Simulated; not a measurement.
**I_F (0) in a 54-atom cell of LiF (Fm-3m)**

Wanted: the geometry of I_F at charge 0 in LiF (Fm-3m), and the states that it brings. We take a cell of 54 host atoms with 1 F taken out and 1 I put in.

Method: plane-wave PAW DFT, PBEsol; relaxation and single points of a defect supercell.

### Step 1. Set-up

The cell holds 54 atoms: 27 Li, 26 F and 1 I. Its edges and angles: a = 8.499 Å, b = 8.499 Å, c = 8.499 Å, α = 60.0°, β = 60.0°, γ = 60.0°. It derives from LiF (space group Fm-3m). Nearest the centre at fractional (0.500, 0.500, 0.500): I28 at 0.00 Å, Li29 at 2.00 Å, Li35 at 2.00 Å, Li51 at 2.00 Å, Li47 at 2.00 Å, Li45 at 2.00 Å, Li33 at 2.00 Å, F12 at 2.83 Å.

The host's dielectric constants go in as inputs: 2.09 for the electrons alone, 9.46 with the ions, from a response run on this crystal (DFPT, PBEsol) at that run's own cell.

The cell's shortest repeat is 8.5 Å.

### Step 2. Relaxation, PBEsol

Each atom starts 0.05 Å or so off its site in a random direction: a symmetric start keeps its symmetry, and would miss off-centre moves and Jahn–Teller distortions. Forces are taken at one point at (¼, ¼, ¼).

Contents of q0.relax/input.yaml:

```yaml
crystal:
  lattice:
    - [0.0, 6.00988155, 6.00988155]
    - [6.00988155, 0.0, 6.00988155]
    - [6.00988155, 6.00988155, 0.0]
  atoms:
    - { symbol: Li, position: [0.0, 0.0, 0.0] }
    - { symbol: F, position: [0.16666667, 0.16666667, 0.16666667] }
    - { symbol: Li, position: [0.0, 0.0, 0.33333333] }
    - { symbol: F, position: [0.16666667, 0.16666667, 0.5] }
    - { symbol: Li, position: [0.0, 0.0, 0.66666667] }
    - { symbol: F, position: [0.16666667, 0.16666667, 0.83333333] }
    - { symbol: Li, position: [0.0, 0.33333333, 0.0] }
    - { symbol: F, position: [0.16666667, 0.5, 0.16666667] }
    - { symbol: Li, position: [0.0, 0.33333333, 0.33333333] }
    - { symbol: F, position: [0.16666667, 0.5, 0.5] }
    - { symbol: Li, position: [0.0, 0.33333333, 0.66666667] }
    - { symbol: F, position: [0.16666667, 0.5, 0.83333333] }
    - { symbol: Li, position: [0.0, 0.66666667, 0.0] }
    - { symbol: F, position: [0.16666667, 0.83333333, 0.16666667] }
    - { symbol: Li, position: [0.0, 0.66666667, 0.33333333] }
    - { symbol: F, position: [0.16666667, 0.83333333, 0.5] }
    - { symbol: Li, position: [0.0, 0.66666667, 0.66666667] }
    - { symbol: F, position: [0.16666667, 0.83333333, 0.83333333] }
    - { symbol: Li, position: [0.33333333, 0.0, 0.0] }
    - { symbol: F, position: [0.5, 0.16666667, 0.16666667] }
    - { symbol: Li, position: [0.33333333, 0.0, 0.33333333] }
    - { symbol: F, position: [0.5, 0.16666667, 0.5] }
    - { symbol: Li, position: [0.33333333, 0.0, 0.66666667] }
    - { symbol: F, position: [0.5, 0.16666667, 0.83333333] }
    - { symbol: Li, position: [0.33333333, 0.33333333, 0.0] }
    - { symbol: F, position: [0.5, 0.5, 0.16666667] }
    - { symbol: Li, position: [0.33333333, 0.33333333, 0.33333333] }
    - { symbol: I, position: [0.5, 0.5, 0.5] }
    - { symbol: Li, position: [0.33333333, 0.33333333, 0.66666667] }
    - { symbol: F, position: [0.5, 0.5, 0.83333333] }
    - { symbol: Li, position: [0.33333333, 0.66666667, 0.0] }
    - { symbol: F, position: [0.5, 0.83333333, 0.16666667] }
    - { symbol: Li, position: [0.33333333, 0.66666667, 0.33333333] }
    - { symbol: F, position: [0.5, 0.83333333, 0.5] }
    - { symbol: Li, position: [0.33333333, 0.66666667, 0.66666667] }
    - { symbol: F, position: [0.5, 0.83333333, 0.83333333] }
    - { symbol: Li, position: [0.66666667, 0.0, 0.0] }
    - { symbol: F, position: [0.83333333, 0.16666667, 0.16666667] }
    - { symbol: Li, position: [0.66666667, 0.0, 0.33333333] }
    - { symbol: F, position: [0.83333333, 0.16666667, 0.5] }
    - { symbol: Li, position: [0.66666667, 0.0, 0.66666667] }
    - { symbol: F, position: [0.83333333, 0.16666667, 0.83333333] }
    - { symbol: Li, position: [0.66666667, 0.33333333, 0.0] }
    - { symbol: F, position: [0.83333333, 0.5, 0.16666667] }
    - { symbol: Li, position: [0.66666667, 0.33333333, 0.33333333] }
    - { symbol: F, position: [0.83333333, 0.5, 0.5] }
    - { symbol: Li, position: [0.66666667, 0.33333333, 0.66666667] }
    - { symbol: F, position: [0.83333333, 0.5, 0.83333333] }
    - { symbol: Li, position: [0.66666667, 0.66666667, 0.0] }
    - { symbol: F, position: [0.83333333, 0.83333333, 0.16666667] }
    - { symbol: Li, position: [0.66666667, 0.66666667, 0.33333333] }
    - { symbol: F, position: [0.83333333, 0.83333333, 0.5] }
    - { symbol: Li, position: [0.66666667, 0.66666667, 0.66666667] }
    - { symbol: F, position: [0.83333333, 0.83333333, 0.83333333] }
  host:
    repeats: [3, 3, 3]
    atoms:
      - { symbol: Li, position: [0.0, 0.0, 0.0] }
      - { symbol: F, position: [0.5, 0.5, 0.5] }
basis:
  ecutwfc: 420
  xc_grid: 2
hamiltonian:
  xc: pbesol
  pseudopotentials: { kind: paw, paw: { folder: soft_1 }, xc_functional: pbe }
kpoints:
  mp_grid: { grid: [1, 1, 1], shift: [0.25, 0.25, 0.25] }
scf:
  occupations: { method: fixed }
  max_iter: 60
output:
  forces: true
  charged_corrections:
    epsilon: 2.09
    static_epsilon: 9.46
    defect_position: [0.5, 0.5, 0.5]
relax:
  f_tol: 0.02
  max_steps: 80
  random_displacement: { amplitude: 0.05, seed: 5048 }
checkpoint:
  write: "../q0.relax.run"
  compress: false
  write_wavefunctions: true
  write_every: 100000
```

The run is started by

```bash
dft run input.yaml --threads 4 --pin off --max-ram 7536MiB --backend cpu --events-out ev --progress --plain --runs-dir out
```

Numbers of over 12 decimals in the logs are rounded to 6 here.

Log:

```text
[... repeated set-up lines and file paths are left out, and long positions are rounded to six places ...]
Engine: dft, aarch64-unknown-linux-gnu
Pseudopotentials: kind: paw
Pseudopotential: Li, paw, valence charge 3, recommended cutoff 420 eV (normal), soft_1/Li.paw
Pseudopotential: F, paw, valence charge 7, recommended cutoff 420 eV (normal), soft_1/F.paw
Pseudopotential: I, paw, valence charge 17, recommended cutoff 420 eV (normal), soft_1/I.paw
Functional definition: PBEsol
  exchange = pbesol_x
  correlation = pbesol_c
Crystal: 54 atoms, lattice volume = 434.138 Å³
Basis set: ecut = 420 eV, 8441 PW (Γ), exchange–correlation on 120×120×120 points (8 copies of the dense FFT grid, shifted against one another)
Bands: 194, of which v1, the nominal top of the filled ones, is band 140 counted from 1 (139 counted from 0)
Symmetry: 1 space group operations
k-points: 1
Non-local potential: Li, projectors of the file, l = 0: 3, l = 1: 2, l = 2: 1
Non-local potential: F, projectors of the file, l = 0: 2, l = 1: 2, l = 2: 1
Non-local potential: I, projectors of the file, l = 0: 2, l = 1: 2, l = 2: 2, l = 3: 1
PAW form: soft (Blöchl's): semilocal exchange-correlation on the pseudo side does not see the compensation charge
PAW frozen core: F, regenerated for the run's functional, and the local potential with it (the file was generated under x = pbe(κ = 0.804, μ = 0.219515), c = pbe(β = 0.066725))
PAW frozen core: I, regenerated for the run's functional, and the local potential with it (the file was generated under x = pbe(κ = 0.804, μ = 0.219515), c = pbe(β = 0.066725))
PAW one-centre angular grid: Li, 110 points (default); XC on 64 Gauss nodes
PAW one-centre angular grid: F, 110 points (default); XC on 64 Gauss nodes
PAW one-centre angular grid: I, 590 points (default); XC on 64 Gauss nodes
Initial density: superposition of atomic densities (chi_scale 0.1, normalization cell, long waves kept (reshape's long-wave potential 0.29 eV rms))
Initial wavefunctions: pseudopotential atomic-orbital guess
Functional: x = pbesol(κ = 0.804, μ = 0.123457), c = pbesol(β = 0.046)
SCF iter   1: F=—  HF=-33807.567571 eV  |F-HF|=—  |Δ(HF+E_count)|=         —  Δρ=8.43e-2  dr2=4.00e1  ethr=3.10e-3  ⟨swp⟩=7.0  Hψ=674  notcnv=0  defer=51
preconditioner: auto → Resta (q_TF=auto, 2.536 Å⁻¹)  ε∞=3.0  [insulator: Δε(μ)=5.486 eV  Ē_g=18.719 eV  n_scr=112 (ndim 8)  ℏωp=26.2 eV  f_vac=0.000  ε∞_Penn≈3.0]
SCF iter   2: F=—  HF=-33798.684911 eV  |F-HF|=—  |Δ(HF+E_count)|=    8.88e0  Δρ=4.06e-2  dr2=8.56e0  ethr=3.10e-3  ⟨swp⟩=4.0  Hψ=352  notcnv=0  defer=51
SCF iter   3: F=—  HF=-33796.941300 eV  |F-HF|=—  |Δ(HF+E_count)|=    1.74e0  Δρ=1.73e-2  dr2=1.53e0  ethr=3.06e-3  ⟨swp⟩=4.0  Hψ=236  notcnv=0  defer=50
SCF iter   4: F=—  HF=-33796.518603 eV  |F-HF|=—  |Δ(HF+E_count)|=   4.23e-1  Δρ=3.81e-3  dr2=6.42e-2  ethr=5.45e-4  ⟨swp⟩=3.0  Hψ=299  notcnv=0  defer=50
SCF iter   5: F=—  HF=-33796.528707 eV  |F-HF|=—  |Δ(HF+E_count)|=   1.01e-2  Δρ=1.59e-3  dr2=7.55e-3  ethr=2.29e-5  ⟨swp⟩=3.0  Hψ=287  notcnv=0  defer=52
SCF iter   6: F=—  HF=-33796.529365 eV  |F-HF|=—  |Δ(HF+E_count)|=   6.59e-4  Δρ=9.23e-4  dr2=2.18e-3  ethr=2.70e-6  ⟨swp⟩=2.0  Hψ=258  notcnv=0  defer=52
SCF iter   7: F=—  HF=-33796.528763 eV  |F-HF|=—  |Δ(HF+E_count)|=   6.03e-4  Δρ=1.28e-4  dr2=7.31e-5  ethr=7.78e-7  ⟨swp⟩=2.0  Hψ=253  notcnv=0  defer=52
SCF iter   8: F=-33796.528804 eV  HF=-33796.528805 eV  |F-HF|=1.09e-6  |Δ(HF+E_count)|=   4.20e-5  Δρ=3.17e-5  dr2=3.51e-6  ethr=3.57e-9  ⟨swp⟩=4.0  Hψ=560  notcnv=0
SCF 1 converged in 8 iterations: F = -33796.528804 eV  dr2 = 3.51e-6
  greatest PAW one-centre occupation: 1.000 electrons in one spin orbital (limit 2), on the Li atom at site 50 (counted from 0), in its partial waves of l = 0
relax step   1: F+E_penalty+E_count = -33796.52880365 eV  Δ(F+E_penalty+E_count) = +0.000e0 eV  max|allowed force component| = 7.110e0 eV/Å  Δτ_max = 0.0000 Å  (8 SCF iters, dr2 threshold 1.00e-5 eV, accepted)
[... the SCF cycles and remarks between the steps are left out from here to the last step ...]
relax step   2: F+E_penalty+E_count = -33801.13908309 eV  Δ(F+E_penalty+E_count) = -4.610e0 eV  max|allowed force component| = 2.971e0 eV/Å  Δτ_max = 0.1952 Å  (6 SCF iters, dr2 threshold 1.00e-4 eV, accepted)
relax step   3: F+E_penalty+E_count = -33802.79033464 eV  Δ(F+E_penalty+E_count) = -1.651e0 eV  max|allowed force component| = 1.556e-1 eV/Å  Δτ_max = 0.2000 Å  (7 SCF iters, dr2 threshold 1.00e-4 eV, accepted)
relax step   4: F+E_penalty+E_count = -33802.83091763 eV  Δ(F+E_penalty+E_count) = -4.058e-2 eV  max|allowed force component| = 1.839e-2 eV/Å  Δτ_max = 0.1225 Å  (6 SCF iters, dr2 threshold 1.51e-6 eV, accepted)
iter 1 solved again at ethr=2.08e-10 eV; its pass at ethr=3.10e-3 eV (dr2=5.84e-7 eV) is discarded
SCF iter   1: F=—  HF=-33802.831204 eV  |F-HF|=—  |Δ(HF+E_count)|=         —  Δρ=1.51e-5  dr2=5.87e-7  ethr=2.08e-10  ⟨swp⟩=1.0  Hψ=457  notcnv=0  defer=52
SCF iter   2: F=—  HF=-33802.830918 eV  |F-HF|=—  |Δ(HF+E_count)|=   2.86e-4  Δρ=5.37e-6  dr2=9.30e-8  ethr=3.57e-11  ⟨swp⟩=2.0  Hψ=626  notcnv=0
SCF iter   3: F=-33802.830918 eV  HF=-33802.830918 eV  |F-HF|=3.74e-8  |Δ(HF+E_count)|=   6.70e-8  Δρ=3.02e-6  dr2=3.43e-8  ethr=3.32e-11  ⟨swp⟩=2.0  Hψ=484  notcnv=0
SCF 5 converged in 3 iterations: F = -33802.830918 eV  dr2 = 3.43e-8
relax step   5: F+E_penalty+E_count = -33802.83091784 eV  Δ(F+E_penalty+E_count) = -2.145e-7 eV  max|allowed force component| = 1.845e-2 eV/Å  Δτ_max = 0.0000 Å  (3 SCF iters, accepted)
NSCF: frozen V_eff on 1 k-points
the band table was solved once a step of the walk had ended and its energy, with any forces and stress, was formed, with the checks that follow a solve (939 applications of the Hamiltonian). They found nothing against the state; [...]
SCF converged after 3 iterations
Free energy (F): -33802.830918 eV
Harris-Foulkes:  -33802.830918 eV  (|F-HF|=3.74e-8)
Internal energy: -33802.830918 eV  (E = F + TS)
E sigma→0 (E₀):  -33802.830918 eV
Fermi energy:    4.531904 eV
--- Per-component energies (eV) ---
  E_band       = -3281.970207
  E_kinetic    = 5813.123837
  E_local      = -18383.742940  (includes V_loc(G=0)·N_el)
  E_nonlocal   = 1882.019993
  E_hartree    = 6553.404289
  E_xc         = -2356.920596
  E_vxc        = -3017.870304  (∫ρ·V_xc dr)
  E_paw        = -10478.440342  (= ΣΔE_a)
  E_vpaw       = -2682.331026  (= ΣTr[D̂ρ^β])
  E_aug_tail   = 0.023080  (compensation charges beyond the density's cutoff)
  E_ewald      = -16833.813884
  E_core_change = 1.515645  (= ΣΔE_core)
  E_smearing   = -0.000000  (= −TS)
  E_closure    = 0.000000  (closes the sum)
  Σ components = -33802.830918   (vs F -33802.830918, Δ=0.00e0)
--- Forces (eV/Å), atoms counted from 1 ---
  atom   1  Li    -0.00011501     0.00022082     0.00013883
  atom   2  F     -0.00092566     0.00206453    -0.00068272
  [... 7 atoms left out ...]
  atom  10  F     -0.00149347    -0.01303940    -0.01287547
  [... 13 atoms left out ...]
  atom  24  F     -0.00074148     0.00313413    -0.01577560
  [... 3 atoms left out ...]
  atom  28  I      0.00007577    -0.00317261    -0.00283496
  atom  29  Li     0.00527882     0.00213154     0.01363069
  [... 2 atoms left out ...]
  atom  32  F      0.00064874    -0.00366673     0.01387962
  atom  33  Li     0.00048816     0.01206823     0.00783908
  [... 1 atom left out ...]
  atom  35  Li    -0.01845428    -0.00619289    -0.00295951
  [... 9 atoms left out ...]
  atom  45  Li     0.01592081     0.00135276     0.00836118
  [... 1 atom left out ...]
  atom  47  Li     0.00096964    -0.00970162     0.00307234
  [... 3 atoms left out ...]
  atom  51  Li    -0.00593895     0.00040285    -0.01494485
  [... 3 atoms left out ...]
  max |Σ_I F_I| component: 9.54e-6 eV/Å
--- Band table (eV) ---
  k-point 0: bands = ["-38.5247", "-38.5236", "-38.5171", "-38.5088", [... 186 left out ...] "19.1903", "19.2486", "19.2672", "19.4209"]
--- Relaxed structure (5 steps of the walk, 5 accepted, 0 SCFs on fresh bases) ---
  F+E_penalty+E_count = -33802.83091784 eV   max|allowed force component| = 1.845e-2 eV/Å
  atoms:
    - { symbol: Li, position: [-0.000127, 0.000752, -0.000656] }
    - { symbol: F, position: [0.166440, 0.165732, 0.165706] }
    [... 7 atoms left out ...]
    - { symbol: F, position: [0.153374, 0.501997, 0.495948] }
    [... 13 atoms left out ...]
    - { symbol: F, position: [0.497712, 0.154031, 0.845595] }
    [... 3 atoms left out ...]
    - { symbol: I, position: [0.499622, 0.501965, 0.498323] }
    - { symbol: Li, position: [0.319479, 0.290976, 0.694646] }
    [... 2 atoms left out ...]
    - { symbol: F, position: [0.503135, 0.848408, 0.152133] }
    - { symbol: Li, position: [0.302032, 0.678472, 0.305916] }
    [... 1 atom left out ...]
    - { symbol: Li, position: [0.290413, 0.693731, 0.697110] }
    [... 9 atoms left out ...]
    - { symbol: Li, position: [0.708161, 0.303552, 0.306013] }
    [... 1 atom left out ...]
    - { symbol: Li, position: [0.694171, 0.317837, 0.694895] }
    [... 3 atoms left out ...]
    - { symbol: Li, position: [0.679355, 0.712296, 0.304222] }
    [... 3 atoms left out ...]
```

The job ended after 22 s (4 threads of Arm Neoverse V1, shared host; peak memory 0.84 GiB; 81 s of CPU time).

Relaxation path:

| step | energy less that of the first step (eV) | largest force component (eV/Å) |
| --- | --- | --- |
| 1 | 0.0000 | 7.1104 |
| 2 | -4.6103 | 2.9706 |
| 3 | -6.2615 | 0.1556 |
| 4 | -6.3021 | 0.0184 |
| 5 | -6.3021 | 0.0185 |

The atoms that moved most (Å, from the sites as typed, ahead of the random displacement, the mean shift of all atoms taken out):

| atom | dx | dy | dz | length |
| --- | --- | --- | --- | --- |
| Li33 | -0.094 | -0.348 | -0.117 | 0.379 |
| Li51 | 0.099 | -0.094 | 0.351 | 0.376 |
| Li35 | 0.345 | -0.070 | -0.095 | 0.365 |
| Li45 | -0.344 | 0.090 | 0.071 | 0.362 |
| Li29 | -0.087 | 0.090 | -0.338 | 0.360 |
| Li47 | 0.076 | 0.340 | 0.072 | 0.355 |
| F32 | 0.003 | -0.064 | 0.110 | 0.127 |
| F34 | 0.068 | -0.010 | 0.104 | 0.124 |

The largest force component ends at 0.0185 eV/Å, within the tolerance of 0.02 eV/Å. The energy fell by 6.30 eV, counted from the randomly displaced start.

Neighbours of I28 at the end:

| atom | distance (Å) |
| --- | --- |
| Li51 | 2.348 |
| Li33 | 2.349 |
| Li35 | 2.350 |
| Li45 | 2.351 |
| Li47 | 2.353 |
| Li29 | 2.354 |
| F16 | 2.944 |
| F32 | 2.944 |
| F44 | 2.944 |
| F46 | 2.946 |
| F34 | 2.947 |
| F26 | 2.947 |
| F30 | 2.950 |
| F22 | 2.952 |
| F10 | 2.953 |
| F12 | 2.953 |

(Continued in part 2 of 2.)

[Logs are printed without paths, hosts, clocks, repeated set-up lines and the standing remarks that a program may print on its own settings, such as how far it seeks lower states.]

[Hosts, paths, dates, database ids (printed as entryN), source tags and the programs' standing remarks are cut or masked in the printed files.]

[A defect's name tells the site on which it was built; relaxed atoms can leave that site.]

[For some hosts the program warned that the k-mesh of the response run may be too coarse for force constants and the static dielectric constant; such warnings are not shown here.]
